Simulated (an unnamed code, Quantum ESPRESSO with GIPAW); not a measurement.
# KRb2ScF6: what the 19F spectrum says of the structure

A crystal of composition KRb2ScF6 (one database entry, not always the ambient form) has the 19F spectrum and parameters below, calculated by GIPAW (PBEsol; shifts against CFCl3, scatter of the reference line 5 ppm; spans on the shift scale).

Simulated spectrum: 19F MAS at 100 kHz, 11.7 T (468.9 MHz), lines broadened by 2 ppm; rigid lattice, with dipolar and J couplings left out. Its lines over 1.5 % of the strongest:

```
δ (ppm)  area
  132.7  0.02
  -77.9  0.50
  -80.6  1.00
 -293.8  0.02
```

```csv
line,δ_iso (ppm),relative area,span (ppm),skew
A,-77.9,1,176.0,0.85
B,-80.4,1,179.6,0.85
C,-80.7,1,179.8,0.85
```

What coordination and symmetry does each F site have?

A, B and C: a large, nearly axial span marks one short bond that sets the tensor's axis.  The structure behind these values (space group P2_1/c; other structures could give like values):

```
line     surroundings  neighbours     bonds (Å)  site symmetry
   A  bound to ScKRb4           6  2.02 to 3.62              1
   B  bound to ScKRb3           5  2.02 to 3.16              1
   C  bound to ScKRb3           5  2.02 to 3.13              1
```

Measured cost of this study's runs, whether or not they are used above (PBEsol, KRb2ScF6, 20 atoms, k-mesh 3×3×2, cutoff 60 Ry), all on 8 MPI ranks of Arm Neoverse V1, shared host:

| program | run | wall time |
| --- | --- | --- |
| Quantum ESPRESSO | SCF | 2.1 min |
| Quantum ESPRESSO's gipaw.x | NMR shieldings | 21 min |

Each time is that of one step. Some steps read the files of earlier runs, which need not all be listed here.

[Banner, clock, file and message-heading lines were taken out of the pw.x and gipaw.x logs.]

[Logs are printed without paths, hosts, clocks, repeated set-up lines and the standing remarks that a program may print on its own settings, such as how far it seeks lower states.]

[Hosts, paths, dates, database ids (printed as entryN), source tags and the programs' standing remarks are cut or masked in the printed files.]

[This study's Quantum ESPRESSO runs used a patched development version (8.0dev).]
